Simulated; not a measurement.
# The complex V_O-H in SiO2 (P3_121) at charge +1, part 2 of 2

How does the lattice of SiO2 (P3_121) respond to V_O-H at charge +1, and which states lie at the filling edge? The model is a cell of 72 host atoms with 1 O taken out and 1 H put in.

Plane-wave PAW DFT, r2SCAN; relaxation and single points of a defect supercell at fixed charge in a uniform background.

So far. Step 2 (Geometry, r2SCAN): Neighbours of the added atoms: H72: Si29 1.50, Si10 2.05, O34 2.51 Å.

## Step 3: Single point

Level of this step: plane-wave PAW DFT, r2SCAN; single point of a charged defect supercell on the structure relaxed with r2SCAN; PAW set soft_1.

The relaxed structure is kept and the sampling changed to a 2×2×2 shifted mesh. This run also reports how far each state near the gap is spread, and the spin density at the nuclei.

The sampling is now a 2×2×2 shifted mesh.

Contents of qp1_M2.point/input.yaml:

```yaml
crystal:
  checkpoint: "../qp1_M2.relax.run"
  host: checkpoint
total_charge: 1
basis:
  ecutwfc: 500
  xc_grid: 2
hamiltonian:
  xc: r2scan
  pseudopotentials: { kind: paw, paw: { folder: soft_1 } }
kpoints:
  mp_grid: { grid: [2, 2, 2], shift: [0.5, 0.5, 0.5] }
magnetization:
  spin_polarized: true
  initial_magnetization: 2
  spin_locking: { lock_magnetization: hard }
scf:
  occupations: { method: fermi_dirac, width: 0.01 }
  max_iter: 60
output:
  forces: true
  eigenvalues: true
  charged_corrections:
    epsilon: [2.49, 2.49, 2.52]
    static_epsilon: [4.64, 4.64, 4.86]
    defect_position: [0.293394, 0.427913, 0.558959]
  eigenstates: { localisation: true }
  populations: true
  efg: {}
  band_densities: [{ bands: [v1, v1] }, { bands: [c1, c1] }]
  write_density: true
  write_potential: true
  volumetric_format: npy
checkpoint:
  read: "../qp1_M2.relax.run"
  write: "../qp1_M2.point.run"
  compress: false
  write_wavefunctions: false
  write_every: 100000
```

On the command line:

```console
dft run input.yaml --threads 8 --pin off --max-ram 15073MiB --backend cpu --events-out ev --progress --plain --runs-dir out
```

Numbers of over 12 decimals in the logs are rounded to 6 here.

The program printed:

```text
[...]
crystal.checkpoint: the structure is that of <dir>, a `relax` run, at its step 9: its result, under r2scan at a charge of 1 e; 72 atoms read, 0 with a starting moment; crystal.structure_sha256 for this input is
[...]
Crystal: 72 atoms, lattice volume = 908.797 Å³
Basis set: ecut = 500 eV, 23025 PW (Γ), exchange–correlation on 144×144×160 points (8 copies of the dense FFT grid, shifted against one another)
Bands: 262, of which v1, the nominal top of the filled ones, is band 189 counted from 1 (188 counted from 0)
Symmetry: 1 space group operations
[...]
k-points: 4 of 8 (time reversal used)
[...]
Stability of the state it starts from, as read at its close in the collinear treatment: not read, because the mixer in use, unlike msr1, does not test its closes by its own steps (another_mixer); its run was given moments
Starting moments: Σ|m| = 2 μB on 72 of 72 sites; this step starts from the density that it was given
[...]
SCF iter   1: F=—  HF=-42167.136336 eV  |F-HF|=—  |Δ(HF+E_count)|=         —  Δρ=1.37e-3 (↑3.76e-5 ↓1.37e-3)  dr2=2.03e-2  dr2_τ=2.85e-4  dr2_m=3.90e-3  M=2.000 μB ∫|m|=2.182 μB  β_m=1.20  ethr=5.49e-6  ⟨swp⟩=7.0  Hψ=16935  notcnv=0
[...]
spin=Collinear: Kerker preconditioning applied to the charge; magnetization (m = ρ↑ − ρ↓) channel mixes plain (no charge-response kernel on spin).
SCF iter   2: F=—  HF=-42167.135900 eV  |F-HF|=—  |Δ(HF+E_count)|=   4.37e-4  Δρ=5.75e-4 (↑4.73e-4 ↓5.75e-4)  dr2=1.51e-2  dr2_τ=3.13e-5  dr2_m=6.65e-5  M=2.000 μB ∫|m|=2.181 μB  β_m=1.20  ethr=5.37e-6  ⟨swp⟩=2.5  Hψ=3337  notcnv=0  κ⁻¹=1.0e0(r=1)
[...]
SCF iter  18: F=-42167.135885 eV  HF=-42167.135885 eV  |F-HF|=3.82e-8  |Δ(HF+E_count)|=   9.76e-9  Δρ=1.28e-6 (↑1.14e-6 ↓1.28e-6)  dr2=7.75e-8  dr2_τ=5.98e-10  dr2_m=4.55e-10  M=2.000 μB ∫|m|=2.176 μB  ethr=2.65e-11  ⟨swp⟩=11.8  Hψ=14360  notcnv=0
SCF 1 converged in 18 iterations: F = -42167.135885 eV  dr2 = 7.75e-8
[...]
this state was not tested for a lower state beside it, because the mixer in use, unlike msr1, does not test its closes by its own steps (another_mixer; see scf.mixing.algorithm and scf.lower_state_search)
SCF converged after 18 iterations
Magnetization: 2.0000 μB (190.0000 up, 188.0000 down)
Absolute magnetization: 2.1805 μB (∫|ρ↑−ρ↓|, with the PAW one-centre terms)
[...]
Per-site moments (μB) at R_I (Å): [(-0.000515423, 0.665319), (-0.000670874, 0.664036), (-0.000762624, 0.663863), [... 69 left out ...]
Free energy (F): -42167.135885 eV
[...]
Internal energy: -42167.125642 eV  (E = F + TS)
E sigma→0 (E₀):  -42167.130764 eV
Entropy (-TS):   -0.010243 eV (-0.142 meV/atom)
Fermi energy:    3.738838 (↑ 7.293820, ↓ 1.887606) eV
[...]
--- Forces (eV/Å), atoms counted from 1 ---
  atom   1  Si    -0.03655054    -0.01654307     0.00192142
  atom   2  Si     0.01800280     0.02713573     0.02732108
  [... 1 atom left out ...]
  atom   4  O      0.00764941     0.01278449    -0.01141810
  [... 4 atoms left out ...]
  atom   9  O      0.04624231     0.01173241    -0.03123915
  atom  10  Si    -0.05552470    -0.00585327     0.05415338
  [... 3 atoms left out ...]
  atom  14  O      0.00280399     0.01783425    -0.00633658
  atom  15  O     -0.00777661     0.02295926    -0.04310350
  [... 13 atoms left out ...]
  atom  29  Si     0.04201243    -0.04020483    -0.01382097
  [... 3 atoms left out ...]
  atom  33  O     -0.01141952     0.01195863     0.00529439
  atom  34  O      0.00351379     0.01141586     0.00230276
  [... 9 atoms left out ...]
  atom  44  O     -0.01335677    -0.01060165     0.00420750
  [... 27 atoms left out ...]
  atom  72  H     -0.01999726     0.00161675    -0.00426906
  max |Σ_I F_I| component: 1.58e-3 eV/Å
--- PAW observables at the nuclei: V_zz in 10²¹ V/m², potentials from the cell's mean, atoms counted from 1 ---
  [... 6 lines on atoms farther from the defect left out ...]
  atom   4  O  V_zz =    +8.021274   η = 0.3298   by run symmetry: allowed
            electrostatic potential = -619.128612 V   contact ρ = 2153.445828 e/Å³   contact ρ_s (e/Å³): all electrons +0.673307, valence +0.812397
  [... 8 lines on atoms farther from the defect left out ...]
  atom   9  O  V_zz =    +8.310696   η = 0.2704   by run symmetry: allowed
[...]
atom  10  Si V_zz =    -2.495903   η = 0.3243   by run symmetry: allowed
[...]
atom  14  O  V_zz =    +8.381635   η = 0.2381   by run symmetry: allowed
[...]
atom  15  O  V_zz =    +8.384079   η = 0.0765   by run symmetry: allowed
[...]
atom  29  Si V_zz =    -2.319792   η = 0.5260   by run symmetry: allowed
[...]
atom  33  O  V_zz =    +8.244683   η = 0.2160   by run symmetry: allowed
[...]
atom  34  O  V_zz =    +8.324298   η = 0.2270   by run symmetry: allowed
[...]
atom  44  O  V_zz =    +8.590537   η = 0.1518   by run symmetry: allowed
[...]
atom  72  H  V_zz =    +1.142353   η = 0.0586   by run symmetry: allowed
[...]
F Makov-Payne    = n/a  (the rows are of the electrons' constant alone; dft place-levels tells what screens the charge)
[...]
--- Band table (eV; the first three rows and the last of 8) ---
[...]
[... further k-points left out ...]
--- Löwdin populations: 72 sites ---
  site symbol       q [e]    m [muB]
     0     Si      2.1891    -0.0036
     1     Si      2.1988    -0.0015
  [... 1 atom left out ...]
     3      O      6.7562     0.0857
  [... 4 atoms left out ...]
     8      O      6.7660     0.0701
     9     Si      2.6056     0.6308
  [... 3 atoms left out ...]
    13      O      6.7652     0.0401
    14      O      6.7578     0.0645
  [... 13 atoms left out ...]
    28     Si      2.4345     0.1320
  [... 3 atoms left out ...]
    32      O      6.7712     0.0369
    33      O      6.7767     0.0280
  [... 9 atoms left out ...]
    43      O      6.7734     0.0318
  [... 27 atoms left out ...]
    71      H      1.1417    -0.0156
  spilling = 0.013662 (of n_electrons = 378.000000)
--- Band densities, each state counted as filled ---
  window                                       electrons  max residual (eV)  cut levels
  bands: [v1, v1]                    1.000000 + 1.000000             3.3e-8           0
  bands: [c1, c1]                    1.000000 + 1.000000             1.4e-4           0
```

Elapsed: 2.9 min, on 8 threads of Arm Neoverse V2, shared host; peak memory 10 GiB.

In the SCF lines HF is the Harris–Foulkes energy and dr2 the Hartree energy of the density residual, in eV; the loop may stop once dr2 is under the threshold and the program's other checks hold. Hψ counts applications of the Hamiltonian.

Under r2SCAN at a 2×2×2 shifted mesh the largest force component on this structure is 0.09 eV/Å.

From eigenstates.tsv, first k-point; energies on the run's zero. The participation number counts the atoms that a state is spread over, of 72; bands count from 0.

```tsv
spin	band	energy (eV)	occupation	participation	largest share on	share
down	182	1.714	1.00	36.0	O71	0.06
down	183	1.738	1.00	35.9	O15	0.06
down	184	1.782	1.00	28.9	O60	0.08
down	185	1.812	1.00	29.6	O5	0.08
down	186	1.833	1.00	33.5	O67	0.06
down	187	1.875	0.78	41.7	O50	0.04
down	188	1.913	0.07	42.1	O16	0.04
down	189	7.900	0.00	5.2	Si10	0.36
down	190	9.425	0.00	63.5	H72	0.03
down	191	9.958	0.00	40.7	H72	0.08
down	192	10.153	0.00	56.0	O22	0.04
up	184	1.722	1.00	29.1	O60	0.08
up	185	1.747	1.00	29.3	O5	0.09
up	186	1.770	1.00	30.5	O67	0.08
up	187	1.800	1.00	41.2	O17	0.04
up	188	1.819	1.00	38.0	O62	0.05
up	189	5.582	1.00	4.7	Si10	0.38
up	190	9.352	0.00	59.9	H72	0.05
up	191	9.796	0.00	25.3	H72	0.14
up	192	10.031	0.00	36.1	H72	0.10
up	193	10.287	0.00	42.7	H72	0.08
up	194	10.365	0.00	47.1	O58	0.05
```

Löwdin populations of the atoms near the centre, and their excess over far atoms of the same element, which can also hold differences between inequivalent host sites (the log counts sites from 0):

```tsv
atom	distance from the centre (Å)	electrons	excess
H72	0.37	1.142	-
Si10	1.72	2.606	0.415
Si29	1.86	2.435	0.244
O15	2.54	6.758	-0.018
O34	2.75	6.777	0.001
O4	2.80	6.756	-0.020
O14	2.81	6.765	-0.011
O33	2.87	6.771	-0.005
```

The largest moments in the atoms' spheres: Si10 0.10, O4 0.08, O9 0.07, O15 0.06, O14 0.03, H72 0.03 μB.

Isotropic hyperfine couplings from the contact spin densities (Fermi contact term with core polarisation, no dipolar part), the largest:

```tsv
atom	isotope	distance from the centre (Å)	contact spin density (e/Å³)	A (MHz)
Si10	29Si	1.72	10.1	-666.1
Si29	29Si	1.86	2.93	-193.1
O9	17O	2.87	1.18	-52.9
O15	17O	2.54	0.852	-38.3
O4	17O	2.80	0.673	-30.2
O34	17O	2.75	0.253	-11.4
Si37	29Si	4.38	0.160	-10.6
O33	17O	2.87	0.226	-10.2
Si12	29Si	4.05	0.139	-9.2
O14	17O	2.81	0.200	-9.0
```

Spin density in the bc plane at fractional x = 0.293, through the centre, with atoms of Si and O and H within 0.45 Å of it.

Values in e/Å³, 13 rows by 16 columns, each cell a mean:
```
0.00 0.00 0.00 0.00 0.00 0.00 0.00 0.00 0.00 0.00 0.00 0.00 0.00 0.00 0.00 0.00
0.00 0.00 0.00 0.00 0.00 0.00 0.00 0.00 0.00 0.00 0.00 0.00 0.00 0.00 0.00 0.00
0.00 0.01 0.00 0.00 0.00 0.00 0.00 0.00 0.00 0.00 0.00 0.00 0.00 0.00 0.00 0.00
0.00 0.00 0.00 0.00 0.00 0.00 0.00 0.01 0.00 0.00 0.00 0.00 0.00 0.00 0.00 0.00
0.00 0.00 0.00 0.01 0.00 0.00 0.00 0.05 0.08 0.02 0.00 0.00 0.00 0.00 0.00 0.00
0.00 0.00 0.00 0.00 0.05 0.14 0.05 0.01 0.04 0.02 0.00 0.00 0.00 0.00 0.02 0.03
0.00 0.00 0.00 0.00 0.05 0.27 0.16 0.02 0.00 0.00 0.00 0.00 0.00 0.00 0.00 0.01
0.00 0.00 0.00 0.00 0.01 0.08 0.06 0.01 0.00 0.00 0.00 0.00 0.00 0.00 0.00 0.00
0.00 0.00 0.00 0.00 0.00 0.00 0.00 0.00 0.00 0.00 0.00 0.00 0.00 0.00 0.00 0.00
0.00 0.00 0.00 0.00 0.00 0.00 0.00 0.00 0.00 0.00 0.00 0.00 0.00 0.00 0.00 0.00
0.00 0.00 0.00 0.00 0.00 0.00 0.00 0.00 0.00 0.00 0.00 0.00 0.00 0.00 0.00 0.00
0.00 0.00 0.00 0.00 0.00 0.00 0.01 0.00 0.00 0.00 0.00 0.00 0.00 0.00 0.01 0.01
0.00 0.00 0.00 0.00 0.00 0.00 0.01 0.01 0.00 0.00 0.00 0.00 0.00 0.00 0.01 0.02
```
Columns run along b (9.8 Å), rows up along c (10.8 Å). Atoms in or near the plane, at fractional coordinates: Si at (0.27, 0.00), O at (0.43, 0.06), Si at (0.26, 0.49), Si at (0.77, 0.00), O at (0.93, 0.05), Si at (0.77, 0.50), O at (0.94, 0.56), H at (0.45, 0.58).

Electrostatic potential energy in the bc plane at fractional x = 0.293, through the centre, with atoms of Si and O and H within 0.45 Å of it. With pseudopotentials it is smooth inside the atoms' cores, unlike the true potential.

Values in eV, 13 rows by 16 columns, each cell a mean:
```
 10   9   6  -9 -23 -18   3   9  10   9   6 -10 -23 -16   3   8
 10   9   8   7   5   6   8  10   9   9   8   6   5   6   9  10
 -3   1   8   9  10  10  10   8  -8  -6   7   9   9  10   9   8
-18 -10   5   9  10  10   8   2 -16 -15   3   8  10   9   7  -1
-27 -19   1   6   8   9   7   0 -16 -15   2   6   7   7   4  -9
 -4   3   4  -4 -11  -2   3 -14   3   5   6  -3 -17 -12 -24 -30
  8   9   3 -21 -21 -21   4   8   9   9   6 -13 -26 -26  -9  -6
 10   9   6  -4 -14  -4   7  10  10   9   8   3  -5  -2   6   9
  9   9   9   8   8   9   9   9   4   6   8   9   9   9   9  10
 -6   2   7   9  10  10   8   4 -15  -6   7   9  10  10   8   4
-29 -18   4   8   9   9   6  -9 -28 -17   4   9   9   9   6 -10
-17  -7  -1  -1   1   3 -13 -21 -14  -5   2   2   1   3  -9 -19
  4   7   5 -14 -24 -23 -23 -21   5   8   5 -14 -25 -22 -25 -25
```
Columns run along b (9.8 Å; values clipped at the 3rd and 97th percentile), rows up along c (10.8 Å). Atoms in or near the plane, at fractional coordinates: Si at (0.27, 0.00), O at (0.43, 0.06), Si at (0.26, 0.49), Si at (0.77, 0.00), O at (0.93, 0.05), Si at (0.77, 0.50), O at (0.94, 0.56), H at (0.45, 0.58).

Valence density in the bc plane at fractional x = 0.293, through the centre, with atoms of Si and O and H within 0.45 Å of it. It is the smooth field of the valence electrons, not physical close to the nuclei.

Ten steps, logarithmic in the rise over the least value, from '_' (0.0 e/Å³) to '@' (7.4 e/Å³), each cell a mean:
```
::______..::----::::--------..______..::----::----====--
________..::------::::....__________..::------::::......
__....__....::::::....______............::::::....______
------::..__......________::--====::..........________..
++**++--..______________..--++##**==::..____________..--
**##**==::______________..--**##**==::..____________::==
++++++--::..____________..--==++++==::....__________::--
------------::..______..::--------------::::..__....::--
==----====++==--......::--====------======--::..::==++++
++----==++++++--::::::--++++==--::----====------++##%%##
**--::::--====----------++++--::....::--==----==**%%@@@@
==::....::----::--====--::::....__....----::::--++##%%##
::..__..::----::::----::..__________..--------::--====--
______..::----------::..____________..::------::........
________..::::::::::..______............::::::....______
::::....__..........____..::--==--::..........________..
====--::..______________::==****++--..______________..--
****==::..______________::==**##**==::____________..::==
++++==--....__________..::--++++++--::..__________..::==
------------::..____..::::------------::::..______..::--
--::--==++++==--..::--==++++==----========::....::======
++----==++**++==----**%%%%##++----==++++==--::--++##%%##
++--::--==++==----==##@@@@%%++--::::--====----==##@@@@%%
==::....::----::::==**####**==::....::----::::==**%%%%##
```
Columns run along b (9.8 Å), rows up along c (10.8 Å). Atoms in or near the plane, at fractional coordinates: Si at (0.27, 0.00), O at (0.43, 0.06), Si at (0.26, 0.49), Si at (0.77, 0.00), O at (0.93, 0.05), Si at (0.77, 0.50), O at (0.94, 0.56), H at (0.45, 0.58).

From the caveats of place-levels on the r2SCAN run of this state at a 2×2×2 shifted mesh, each cut to its opening words:

- charge +1 (2 μB): it parts from the run at its places by a charge that spreads by about 5.1 Å along one vector (1.9 Å or more is wide), by its potential at epsilon [2.49, 2.49, [...]
- charge +1 (2 μB): its alignment with the host at atomic sites is doubtful: the mean over the far sites moves by +0.0734 eV from their farther parts to their nearer, more than [...]
- charge +1 (2 μB): its displacements don't fall off away from the defect: farther atoms stand 0.037 Å off the host's places
- charge +1 (2 μB): its moments are held at its close (magnetization.spin_locking), by a field of 1.848 eV a Bohr magneton, and its energy and levels are of the state that this [...]
- charge +1 (2 μB): flagged: stability check not made

## Step 4: Results

| Quantity | Value |
| --- | --- |
| charge | +1 |
| total moment | 2.00 μB, locked in the input |
| energy over the lowest state of this charge, uncorrected | 4.56 eV |
| energy gained in the first finished relaxation of this state as set up | 3.19 eV, from the start as set up |
| largest displacement from the places given at the start | 0.30 Å |
| atoms nearest to the centre | H 0.37, Si 1.72, Si 1.86, O 2.54, O 2.75, O 2.80, O 2.81 Å |
| states at the filling edge | filled in part |

**Reading.** At charge +1 the cell relaxes by 3.19 eV from its start (a figure that depends in part on that start) in its first finished relaxation; after the last one (r2SCAN) atoms stand up to 0.30 Å from the places given at the start. place-levels (r2SCAN) holds charge +1 at 0 μB (lowest) and 2 μB (4.39 eV over the lowest), and puts (+2/+1) at 0.00 eV (with band filling) and (+1/0) at 4.11 eV above the valence top, with a gap of 6.60 eV. Another run of this charge, with another spin or start, lies 4.56 eV lower under r2SCAN at a 2×2×2 shifted mesh, so this is not the ground state. The energy fell by 3.192 eV from the randomly displaced start; against the sites as typed, H72 ends farthest off, by 0.30 Å, once the mean shift is taken out. Under r2SCAN at a 2×2×2 shifted mesh, some levels at the filling edge are filled in part, under a smearing of 0.01 eV. Under r2SCAN the spin or a carrier reads as spread out; as far as it is, those hyperfine couplings shrink as the cell grows and aren't those of a centre alone. Limits: r2SCAN makes the gap too small and tends to spread out bound carriers.

[Logs are printed without paths, hosts, clocks, repeated set-up lines and the standing remarks that a program may print on its own settings, such as how far it seeks lower states.]

[Hosts, paths, dates, database ids (printed as entryN), source tags and the programs' standing remarks are cut or masked in the printed files.]

[A defect's name tells the site on which it was built; relaxed atoms can leave that site.]

[For some hosts the program warned that the k-mesh of the response run may be too coarse for force constants and the static dielectric constant; such warnings are not shown here.]
